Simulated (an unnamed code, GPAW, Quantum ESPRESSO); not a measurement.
# Monolayer T-TaSe2: surface electronic structure, part 7 of 8

Aim: the bands that angle-resolved photoemission would see on monolayer T-TaSe2, and the vacuum level. The plain 1×1 cell leaves out the charge-density wave that the real sheet forms. Spin–orbit coupling is left out of the bands unless a step names it.

unnamed code, Quantum ESPRESSO 7.5 and GPAW 26.7.0; DFT, PBEsol, plane-wave PAW, default files, scalar-relativistic (the session's first sound run).

So far, work function, upper face (eV): step 3 (relaxation, PBEsol) 4.70; step 4 (layer-resolved bands, DOS and potential, PBEsol) 4.70; step 6 (Quantum ESPRESSO: planar potential) 4.70; step 9 (GPAW, plane waves, PBEsol, GPAW) 4.72.

### 10. GPAW with atomic orbitals

This step: DFT, PBEsol, PAW datasets of GPAW, numerical atomic orbitals (LCAO), scalar-relativistic (GPAW 26.7.0).

An atomic-orbital basis pays off in large cells; this run shows what it costs in accuracy.

run.py

```python
import json
import numpy as np
from ase import Atoms
from ase.parallel import paropen
from gpaw import GPAW, PW, FermiDirac, Mixer, MixerDif, setup_paths

setup_paths.insert(0, '.')
atoms = Atoms(['Se', 'Ta', 'Se'],
              cell=[[3.492971, 0.0, 0.0], [-1.746485, 3.025002, 0.0], [0.0, 0.0, 18.269615]],
              scaled_positions=[[0.666667, 0.333333, 0.58885], [0.0, 0.0, 0.500003], [0.333333, 0.666667, 0.411157]],
              pbc=(True, True, True),
              magmoms=[0.0, -0.6, 0.0])
params = dict(mode='lcao',
              xc='PBEsol',
              kpts={'size': (12, 12, 1), 'gamma': True},
              occupations=FermiDirac(0.05),
              nbands=-8,
              maxiter=200,
              txt='gs.txt',
              basis='dzp',
              h=0.2,
              mixer=MixerDif(0.05, 8, 80))
atoms.calc = calc = GPAW(**params)
atoms.get_potential_energy()
ef = calc.get_fermi_level()
nk, ns = len(calc.get_ibz_k_points()), calc.get_number_of_spins()
out = dict(free=atoms.get_potential_energy(force_consistent=True), ef=ef, nel=calc.get_number_of_electrons(), cell=atoms.cell[:], frac=atoms.get_scaled_positions(wrap=False),
           eig=[[calc.get_eigenvalues(k, s) for k in range(nk)] for s in range(ns)], forces=atoms.get_forces(apply_constraint=False), moments=atoms.get_magnetic_moments())
out['v'] = calc.get_electrostatic_potential().mean(axis=(0, 1))
out['site_potential'] = calc.get_atomic_electrostatic_potentials()
dos = calc.dos(shift_fermi_level=False)
e = ef + np.arange(-30, 12, 0.05)
out['e'], out['dos'] = e - ef, dos.raw_dos(e, width=0.15)
kpts = [[0.333333, 0.333333, 0.0], [0.316667, 0.316667, 0.0], [0.3, 0.3, 0.0], [0.283333, 0.283333, 0.0], ..., [0.35, 0.3, 0.0]]  # list cut here
bands = calc.fixed_density(kpts=kpts, symmetry='off', txt='bands.txt')
out['band_e'] = [[bands.get_eigenvalues(k, s) for k in range(len(kpts))] for s in range(ns)]
bands.write('bands.gpw', mode='all')
with paropen('out.json', 'w') as f:
    json.dump(out, f, default=lambda a: a.tolist())
```

Started as:

```console
gpaw-setup -f PBEsol Se > setup.log
gpaw-setup -f PBEsol Ta > setup.log
OMP_NUM_THREADS=1 mpirun -n 4 gpaw python run.py > run.log
```

Numbers of over 12 decimals in the logs are rounded to 6 here.

The program printed:

```text
__  _  _
 | _ |_)|_||  |
 |__||  | ||/\| - 26.7.0

units:  Angstrom and eV
cores:  4
OpenMP: True

Versions:

Paths:

Git-hashes:

OMP_NUM_THREADS: 1

Environment variables:
  GPAW_CPUPY:          False
  GPAW_DEBUG:          False
  GPAW_MPI_BACKEND:    cgpaw
  GPAW_MPI_OPTIONS:    None
  GPAW_NO_C_EXTENSION: False
  GPAW_NO_GPU_MPI:     False
  GPAW_TRACE:          False
  GPAW_USE_GPUS:       False

Input parameters:
  mode=LCAO(),
  basis={'default': 'dzp'},
  h=0.2,
  kpts=MonkhorstPack(size=(12, 12, 1), gamma=True),
  maxiter=200,
  mixer=Pulay(name='pulay', nmaxold=8, beta=0.05, weight=80, sigma=0.015, g_ss=None),
  nbands=-8,
  occupations=Occupations(name='fermi-dirac', width=0.05, fixmagmom=False),
  xc=XC(name='PBEsol')

            Se

       Ta
         Se

Atoms  # Å, Bohr magnetons
|   | symbol |         x |        y |         z |    initial magnetic moments |
|---|--------|-----------|----------|-----------|-----------------------------|
| 0 |     Se |  1.746487 | 1.008333 | 10.758063 | ( 0.0000,  0.0000,  0.0000) |
| 1 |     Ta |  0.000000 | 0.000000 |  9.134862 | ( 0.0000,  0.0000, -0.6000) |
| 2 |     Se | -0.000001 | 2.016669 |  7.511680 | ( 0.0000,  0.0000,  0.0000) |

Unit cell  # Å
| periodic |         x |        y |         z |   lengths |     angles |
|----------|-----------|----------|-----------|-----------|------------|
|      yes |  3.492971 | 0.000000 |  0.000000 |  3.492971 |  90.000000 |
|      yes | -1.746485 | 3.025002 |  0.000000 |  3.492971 |  90.000000 |
|      yes |  0.000000 | 0.000000 | 18.269615 | 18.269615 | 119.999990 |

Number of symmetries: 1
Symmetry operations  # r_c * U_cc + t_c -> r_c
|   | kind |            matrix            |
|---|------|------------------------------|
| 0 |  E   |  1, 0, 0,  0, 1, 0,  0, 0, 1 |

BZ-sampling:
  Number of BZ points: 144
  Number of IBZ points: 74

  Monkhorst-Pack size: [12, 12, 1]
  Monkhorst-Pack shift: [0.041667, 0.041667, 0.0]

K-points  # in reciprocal-cell coordinates
|     |                                coordinates |     weight |
|-----|--------------------------------------------|------------|
|   0 | ( -0.00000000,  -0.00000000,   0.00000000) | 0.00694444 |
|   1 | ( -0.00000000,   0.08333333,   0.00000000) | 0.01388889 |
|   2 | ( -0.00000000,   0.16666667,   0.00000000) | 0.01388889 |
|   3 | ( -0.00000000,   0.25000000,   0.00000000) | 0.01388889 |
|   4 | ( -0.00000000,   0.33333333,   0.00000000) | 0.01388889 |
|   5 | ( -0.00000000,   0.41666667,   0.00000000) | 0.01388889 |
|   6 | ( -0.00000000,   0.50000000,   0.00000000) | 0.00694444 |
|   7 | (  0.08333333,  -0.41666667,   0.00000000) | 0.01388889 |
|   8 | (  0.08333333,  -0.33333333,   0.00000000) | 0.01388889 |
|   9 | (  0.08333333,  -0.25000000,   0.00000000) | 0.01388889 |
| ... |                                            |            |
|  73 | (  0.50000000,   0.50000000,   0.00000000) | 0.00694444 |

basis functions: 55
Spin-components: 2 (collinear spins)
Bands:           21
Projectors:      16
Spin-degeneracy: 1
Datatype:        <class 'complex'>

  Storage: CPU
  Wave functions: 2_735_040 bytes (683_760 per core)

Parallelization:
  kpt:    4
  domain: 1
  band:   1

Density:
  Valence electrons: 25.0
  Components: 2
  Grid points: [16 16 92]
  Charge: 0.0  # |e|

Potential:
  Grid points: [16 16 92]

species:
  Se:
    name:    Selenium
    Z:       34.0
    valence: 6
    core:    28
    charge:  0.0  # [|e|]
    compensation charges:
      type: gauss
      rc: 0.27  # [Å]
      lmax: 2
    cutoffs:
      filter: 1.77  # [Å]
      core: 2.67  # [Å]
    projectors
    | kind |    occ | energy [eV] | rcut [Å] |
    |------|--------|-------------|----------|
    |   4s |  2.000 |     -17.281 |    0.847 |
    |   4p |  4.000 |      -6.511 |    1.005 |
    |    s |        |       9.930 |    0.847 |
    |    p |        |      20.700 |    1.005 |
    |    d |        |       0.000 |    0.847 |

    LCAO basis set for Se:
      Name: dzp
      File: Se.dzp.basis.gz
      Number of radial functions: 5
      Number of spherical harmonics: 13
        l=0, rc=5.7344 Bohr: 4s-sz confined orbital
        l=1, rc=7.2656 Bohr: 4p-sz confined orbital
        l=0, rc=3.1875 Bohr: 4s-dz split-valence wave
        l=1, rc=4.2188 Bohr: 4p-dz split-valence wave
        l=2, rc=7.2656 Bohr: d-type Gaussian polarization
      Number of RI-basis functions 0

  Ta:
    name:    Tantalum
    Z:       73.0
    valence: 13
    core:    60
    charge:  0.0  # [|e|]
    compensation charges:
      type: gauss
      rc: 0.42  # [Å]
      lmax: 2
    cutoffs:
      filter: 2.36  # [Å]
      core: 3.45  # [Å]
    projectors
    | kind |    occ | energy [eV] | rcut [Å] |
    |------|--------|-------------|----------|
    |   5s |  2.000 |     -72.818 |    1.365 |
    |   6s |  2.000 |      -5.457 |    1.365 |
    |   5p |  6.000 |     -39.444 |    1.349 |
    |   6p |  0.000 |      -1.369 |    1.349 |
    |   5d |  3.000 |      -3.632 |    1.307 |
    |    d |        |      23.579 |    1.307 |

    LCAO basis set for Ta:
      Name: dzp
      File: Ta.dzp.basis.gz
      Number of radial functions: 11
      Number of spherical harmonics: 29
        l=0, rc=3.4531 Bohr: 5s-sz confined orbital
        l=0, rc=9.2500 Bohr: 6s-sz confined orbital
        l=1, rc=4.1562 Bohr: 5p-sz confined orbital
        l=1, rc=13.0938 Bohr: 6p-sz confined orbital
        l=2, rc=7.7188 Bohr: 5d-sz confined orbital
        l=0, rc=2.2031 Bohr: 5s-dz split-valence wave
        l=0, rc=5.5781 Bohr: 6s-dz split-valence wave
        l=1, rc=2.6094 Bohr: 5p-dz split-valence wave
        l=1, rc=8.1250 Bohr: 6p-dz split-valence wave
        l=2, rc=4.5156 Bohr: 5d-dz split-valence wave
        l=1, rc=9.2500 Bohr: p-type Gaussian polarization
      Number of RI-basis functions 0

Reference energy: -556162.803519  # eV

eigensolver:
  <gpaw.new.lcao.eigensolver.LCAOEigensolver object at 0x56791ad0e600>
density mixing:
  Pulay-Mixer
  Linear mixing parameters: 0.05
  Old densities: 8
  Fourier metric: weight=80, sigma=0.015

occupation numbers:
  Fermi-Dirac:
    width: 0.0500  # eV

FastPoissonSolver using
    Stencil: 8*3+1=25 point O(h^6) finite-difference Laplacian
    FFT axes: [np.int64(0), np.int64(1), np.int64(2)]
    FST axes: []

xc functional:
  name: PBEsol with 2 nearest neighbor stencil
interpolation: tri-quintic # 5. degree polynomial

            Se

       Ta
         Se

Atoms  # Å, Bohr magnetons
|   | symbol |         x |        y |         z |    initial magnetic moments |
[...]
|   4 | ( -0.00000000,   0.33333333,   0.00000000) | 0.01388889 |
|   5 | ( -0.00000000,   0.41666667,   0.00000000) | 0.01388889 |
|   6 | ( -0.00000000,   0.50000000,   0.00000000) | 0.00694444 |
|   7 | (  0.08333333,  -0.41666667,   0.00000000) | 0.01388889 |
|   8 | (  0.08333333,  -0.33333333,   0.00000000) | 0.01388889 |
|   9 | (  0.08333333,  -0.25000000,   0.00000000) | 0.01388889 |
| ... |                                            |            |
|  73 | (  0.50000000,   0.50000000,   0.00000000) | 0.00694444 |

basis functions: 55
Spin-components: 2 (collinear spins)
Bands:           21
Projectors:      16
Spin-degeneracy: 1
Datatype:        <class 'complex'>

  Storage: CPU
  Wave functions: 2_735_040 bytes (683_760 per core)

Parallelization:
  kpt:    4
  domain: 1
  band:   1

Density:
  Valence electrons: 25.0
  Components: 2
  Grid points: [16 16 92]
  Charge: 0.0  # |e|

Potential:
  Grid points: [16 16 92]

species:
  Se:
    name:    Selenium
    Z:       34.0
    valence: 6
    core:    28
    charge:  0.0  # [|e|]
    compensation charges:
      type: gauss
      rc: 0.27  # [Å]
      lmax: 2
    cutoffs:
      filter: 1.77  # [Å]
      core: 2.67  # [Å]
    projectors
    | kind |    occ | energy [eV] | rcut [Å] |
    |------|--------|-------------|----------|
    |   4s |  2.000 |     -17.281 |    0.847 |
    |   4p |  4.000 |      -6.511 |    1.005 |
    |    s |        |       9.930 |    0.847 |
    |    p |        |      20.700 |    1.005 |
    |    d |        |       0.000 |    0.847 |

    LCAO basis set for Se:
      Name: dzp
      File: Se.dzp.basis.gz
      Number of radial functions: 5
      Number of spherical harmonics: 13
        l=0, rc=5.7344 Bohr: 4s-sz confined orbital
        l=1, rc=7.2656 Bohr: 4p-sz confined orbital
        l=0, rc=3.1875 Bohr: 4s-dz split-valence wave
        l=1, rc=4.2188 Bohr: 4p-dz split-valence wave
        l=2, rc=7.2656 Bohr: d-type Gaussian polarization
      Number of RI-basis functions 0

  Ta:
    name:    Tantalum
    Z:       73.0
    valence: 13
    core:    60
    charge:  0.0  # [|e|]
    compensation charges:
      type: gauss
      rc: 0.42  # [Å]
      lmax: 2
    cutoffs:
      filter: 2.36  # [Å]
      core: 3.45  # [Å]
    projectors
    | kind |    occ | energy [eV] | rcut [Å] |
    |------|--------|-------------|----------|
    |   5s |  2.000 |     -72.818 |    1.365 |
    |   6s |  2.000 |      -5.457 |    1.365 |
    |   5p |  6.000 |     -39.444 |    1.349 |
    |   6p |  0.000 |      -1.369 |    1.349 |
    |   5d |  3.000 |      -3.632 |    1.307 |
    |    d |        |      23.579 |    1.307 |

    LCAO basis set for Ta:
      Name: dzp
      File: Ta.dzp.basis.gz
      Number of radial functions: 11
      Number of spherical harmonics: 29
        l=0, rc=3.4531 Bohr: 5s-sz confined orbital
        l=0, rc=9.2500 Bohr: 6s-sz confined orbital
        l=1, rc=4.1562 Bohr: 5p-sz confined orbital
        l=1, rc=13.0938 Bohr: 6p-sz confined orbital
        l=2, rc=7.7188 Bohr: 5d-sz confined orbital
        l=0, rc=2.2031 Bohr: 5s-dz split-valence wave
        l=0, rc=5.5781 Bohr: 6s-dz split-valence wave
        l=1, rc=2.6094 Bohr: 5p-dz split-valence wave
        l=1, rc=8.1250 Bohr: 6p-dz split-valence wave
        l=2, rc=4.5156 Bohr: 5d-dz split-valence wave
        l=1, rc=9.2500 Bohr: p-type Gaussian polarization
      Number of RI-basis functions 0

Reference energy: -556162.803519  # eV

eigensolver:
  <gpaw.new.lcao.eigensolver.LCAOEigensolver object at 0x56791aa268d0>
density mixing:
  Pulay-Mixer
  Linear mixing parameters: 0.05
  Old densities: 8
  Fourier metric: weight=80, sigma=0.015

occupation numbers:
  Fermi-Dirac:
    width: 0.0500  # eV

FastPoissonSolver using
    Stencil: 8*3+1=25 point O(h^6) finite-difference Laplacian
    FFT axes: [np.int64(0), np.int64(1), np.int64(2)]
    FST axes: []

xc functional:
  name: PBEsol with 2 nearest neighbor stencil
interpolation: tri-quintic # 5. degree polynomial

convergence criteria:
- Maximum [total energy] change in last 3 cyles: 0.0005 eV / valence electron
- Maximum integral of absolute [dens]ity change: 0.0001 electrons / valence electron
- Maximum integral of absolute [eigenst]ate change: 4e-08 eV^2 / valence electron
maximum number of iterations: 200

SCF iterations
|iter     |      energy | eigst |  dens |  magmom |
|---------|-------------|-------|-------|---------|
|iter:   1|  -19.944419 |      c|       |  -0.5946|
|iter:   2|  -19.924047 |      c| -1.19 |  -0.5731|
|iter:   3|  -19.856634 |      c| -1.22 |  -0.4342|
|iter:   4|  -19.844009 |      c| -1.41 |  -0.2787|
|iter:   5|  -19.879351 |      c| -1.71 |  -0.1899|
|iter:   6|  -19.846033 |      c| -1.66 |  -0.1357|
|iter:   7|  -19.842434 |      c| -1.99 |  -0.1110|
|iter:   8|  -19.842563c|      c| -2.25 |  -0.0793|
|iter:   9|  -19.842686c|      c| -2.57 |  -0.0737|
|iter:  10|  -19.843475c|      c| -2.60 |  -0.0173|
|iter:  11|  -19.843492c|      c| -3.00 |  -0.0142|
|iter:  12|  -19.843507c|      c| -3.08 |  -0.0112|
|iter:  13|  -19.843535c|      c| -3.26 |  -0.0006|
|iter:  14|  -19.843533c|      c| -4.03c|  -0.0013|

Converged in 14 steps
Energy contributions relative to reference atoms: (reference = -556162.803519)

Energy contributions:
  Kinetic:          31.694168
  Coulomb:         -32.365129
  Zero:              0.198272
  External:          0.000000
  Xc:              -19.364801
  Entropy:          -0.012086
  Spinorbit:         0.000000
  ----------------------------
  Free energy:     -19.849576
  Extrapolated:    -19.843533

dipole moment: (-6.268368, -10.857140, -0.000000)  # |e|*Ang

Total magnetic moment: (0.000000, 0.000000, -0.001265)

Local magnetic moments
|        x |        y |         z |
|----------|----------|-----------|
| 0.000000 | 0.000000 |  0.000377 |  # Se   0
| 0.000000 | 0.000000 | -0.001536 |  # Ta   1
| 0.000000 | 0.000000 |  0.000377 |  # Se   2

Fermi level: -0.395
Eigenvalues  # (at kpt = [-0.000, -0.000, 0.000])
| band index |      eig [eV] | occ [0-1] |      eig [eV] | occ [0-1] |
|------------|---------------|-----------|---------------|-----------|
|          0 |       -69.010 |     1.000 |       -69.011 |     1.000 |
|        ... |               |           |               |           |
|          4 |       -15.118 |     1.000 |       -15.118 |     1.000 |
|          5 |       -13.913 |     1.000 |       -13.913 |     1.000 |
|          6 |        -6.450 |     1.000 |        -6.450 |     1.000 |
|          7 |        -3.720 |     1.000 |        -3.720 |     1.000 |
|          8 |        -3.719 |     1.000 |        -3.719 |     1.000 |
|          9 |        -2.763 |     1.000 |        -2.763 |     1.000 |
|         10 |        -0.489 |     0.868 |        -0.488 |     0.867 |
|         11 |        -0.488 |     0.865 |        -0.487 |     0.864 |
|         12 |        -0.317 |     0.176 |        -0.319 |     0.181 |
|         13 |        -0.317 |     0.176 |        -0.319 |     0.180 |
|         14 |        -0.110 |     0.003 |        -0.112 |     0.003 |
|         15 |         3.726 |     0.000 |         3.726 |     0.000 |
|         16 |         3.727 |     0.000 |         3.727 |     0.000 |
|         17 |         4.609 |     0.000 |         4.608 |     0.000 |
|         18 |         5.436 |     0.000 |         5.435 |     0.000 |
|         19 |         6.198 |     0.000 |         6.197 |     0.000 |
|         20 |         9.389 |     0.000 |         9.389 |     0.000 |

No gap
No difference between direct/indirect transitions

Forces  # eV/Ang
|        x |        y |        z |
|----------|----------|----------|
|  0.00021 | -0.00013 |  0.29746 |  # Se   0
|  0.00000 | -0.00000 |  0.00023 |  # Ta   1
| -0.00021 |  0.00013 | -0.29739 |  # Se   2

```

Numbers from this step:

```yaml
free_energy: -19.85 eV
fermi_energy: -0.3945 eV
site_moments: 0, -0.002, 0 μB
work_function_upper_face: 4.674 eV
work_function_lower_face: 4.674 eV
dos_at_the_fermi_level: 1.486 states/eV/cell
```

A(k,E), total, spin up over k along the path and E. Zero: Fermi level.

Values in eV⁻¹, 12 rows by 16 columns, each cell a mean:
```
0.41 0.96 0.96 1.11 1.56 0.87 0.06 0.48 0.92 0.93 0.32 0.08 0.14 0.27 0.86 0.36
0.44 0.99 1.01 0.88 0.20 0.09 0.04 0.06 0.13 0.24 0.98 1.67 1.73 1.73 1.44 0.31
2.43 1.43 0.76 0.69 1.47 0.90 0.15 0.44 1.70 1.77 1.01 0.28 0.16 0.21 0.61 2.43
0.17 0.62 1.26 1.44 1.31 2.01 3.05 2.48 0.76 0.16 0.08 0.06 0.06 0.21 0.90 0.29
0.05 0.06 0.08 0.15 0.23 0.91 1.79 1.62 0.86 0.98 0.90 0.65 0.55 0.82 0.11 0.05
0.05 0.06 0.17 0.86 1.35 1.59 0.20 0.77 1.79 1.69 1.18 1.35 1.42 0.23 0.07 0.05
0.22 0.79 0.99 1.23 1.58 0.79 1.03 0.89 0.94 0.54 1.04 1.05 1.05 1.69 0.84 0.23
2.71 2.31 2.12 1.25 1.10 1.51 1.85 1.77 1.22 1.55 1.05 1.27 1.23 1.46 2.33 2.70
0.95 1.18 1.22 1.66 1.00 0.46 0.10 0.19 0.86 1.25 1.71 1.40 1.57 1.44 1.33 0.99
2.10 1.66 1.55 1.06 0.95 0.47 0.15 0.25 0.80 1.02 1.09 0.53 0.31 0.36 0.81 2.04
0.11 0.14 0.08 0.05 0.10 0.56 0.86 0.77 0.24 0.07 0.15 0.85 0.92 0.93 0.74 0.12
0.03 0.03 0.02 0.02 0.02 0.03 0.03 0.03 0.02 0.02 0.03 0.05 0.09 0.07 0.04 0.03
```
Columns: k along the path (Å⁻¹) from 0 to 2.84; rows upwards: E (eV) from -7.7 to 3.7.

Peaks of A(k,E) at the labelled points: for each region the eleven nearest the zero at most, each over 6 % of that point's highest, and the highest may be left out; weight and spread sum the levels within three half widths or 0.3 eV, so near peaks share levels. Peaks of the spectral function, the first 40 of 54 rows:

```
point  weight on  E (eV)  A (1/eV)  weight near the peak  rms spread of levels (eV)
    K      total   -5.28     7.713                     6                      0.142
    K      total      -5     13.32                     6                      0.142
    K      total   -3.38     18.99                     6                      0.008
    K      total    1.28     8.318                     6                      0.114
    K      total     1.5     13.68                     6                      0.114
    K        top   -5.28     2.451                 1.796                      0.144
    K        top      -5     3.849                 1.796                      0.144
    K        top   -3.38     6.074                 1.925                      0.008
    K        top     1.5     2.427                 0.869                      0.084
    K     middle   -5.28      0.79                 0.853                      0.121
    K     middle   -4.98     2.213                 0.678                          0
    K     middle   -3.38     3.609                 1.131                      0.003
    K     middle    1.28      4.94                 3.112                      0.119
    K     middle     1.5     6.434                 3.112                      0.119
    Γ      total   -6.06     6.382                     2                          0
    Γ      total   -3.32      12.8                     4                          0
    Γ      total   -2.36     6.514                     2                          0
    Γ      total   -0.08     16.68                     8                      0.085
    Γ      total    0.06     17.28                    10                      0.139
    Γ        top   -6.06     1.519                 0.476                          0
    Γ        top   -3.32     2.419                 0.752                          0
    Γ        top   -2.36     2.091                 0.649                          0
    Γ        top    -0.1     5.477                 1.945                      0.064
    Γ        top    0.28     2.121                 0.824                      0.102
    Γ     middle   -6.06       2.6                 0.816                          0
    Γ     middle   -3.32     4.764                 1.495                          0
    Γ     middle   -2.36     0.709                 0.204                          0
    Γ     middle    0.08     6.792                 2.509                      0.083
    M      total    -6.5     6.386                     2                          0
    M      total   -4.76     6.546                     2                          0
    M      total   -4.04      6.66                     2                          0
    M      total   -3.44     6.682                     2                          0
    M      total   -2.62      6.55                     2                          0
    M      total   -1.58     6.716                     2                          0
    M      total   -1.08     6.673                     2                      0.001
    M      total    2.06     6.613                     2                      0.001
    M      total    2.58     6.554                     2                      0.001
    M        top    -6.5     1.775                 0.556                          0
    M        top   -4.76     2.383                 0.734                          0
    M        top   -4.04     1.757                 0.523                          0
```

[end of part 7 of 8]

[Logs are printed without paths, hosts, clocks, repeated set-up lines and the standing remarks that a program may print on its own settings, such as how far it seeks lower states.]

[Hosts, paths, dates, database ids (printed as entryN), source tags and the programs' standing remarks are cut or masked in the printed files.]

[Maps of the electrostatic potential energy from the unnamed code leave out the sawtooth potential of an applied field or a dipole correction, so their vacuum need not be flat; work functions include it.]
